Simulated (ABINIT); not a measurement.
An input for ABINIT 10.8.3 (TaAlO4 (Cmmm)):

```
acell 3*1.0 Angstrom
rprim 
  3.224356000000 -3.279989000000 0.000000000000
  3.224356000000 3.279989000000 0.000000000000
  0.000000000000 0.000000000000 3.013948000000
ntypat 3
znucl 73 13 8
natom 6
typat 1 2 3 3 3 3
xred 
  0.000000000000 0.000000000000 0.000000000000
  0.500000000000 0.500000000000 0.500000000000
  0.691802000000 0.691802000000 0.000000000000
  0.798437000000 0.201563000000 0.500000000000
  0.201563000000 0.798437000000 0.500000000000
  0.308198000000 0.308198000000 0.000000000000
pp_dirpath "pseudos"
pseudos "Ta.upf, Al.upf, O.upf"
ecut 36
ngkpt 2 2 4
nshiftk 1
shiftk 0 0 0
kptopt 1
chksymbreak 0
istwfk *1
occopt 1
irdwfk 1
optdriver 3
nband 87
ecuteps 2.6
inclvkb 2
awtr 1
symchi 1
gwcalctyp 1
nfreqre 0
nfreqim 8
gwrpacorr 1
indata_prefix "in"
outdata_prefix "out"
tmpdata_prefix "tmp"
```

```sh
OMP_NUM_THREADS=1 mpirun -n 4 abinit run.abi > log
```

Q: Estimate wall time and host memory on 4 MPI ranks of Arm Neoverse N1, shared host.

It took 38 s; on shared hardware allow 19 s to 76 s. Peak host memory was 0.87 GiB.

[Paths, hosts, dates, memory and timing lines, banners, echoed tables and standing remarks are left out of the program output.]

[Logs are printed without paths, hosts, clocks, repeated set-up lines and the standing remarks that a program may print on its own settings, such as how far it seeks lower states.]

[Runs of the session that timed out or met a known fault of the program may be left out.]

[Hosts, paths, dates, database ids (printed as entryN), source tags and the programs' standing remarks are cut or masked in the printed files.]

[G0W0 gaps are taken among the corrected bands and points alone; a level outside them can change the order at an edge.]

[Where the unnamed code stands beside ABINIT at settings called matched, ABINIT's density can come from a denser mesh and the files from another edition; pairs whose starting gaps differed by over 0.03 eV were left out, so agreement reads better than it is.]
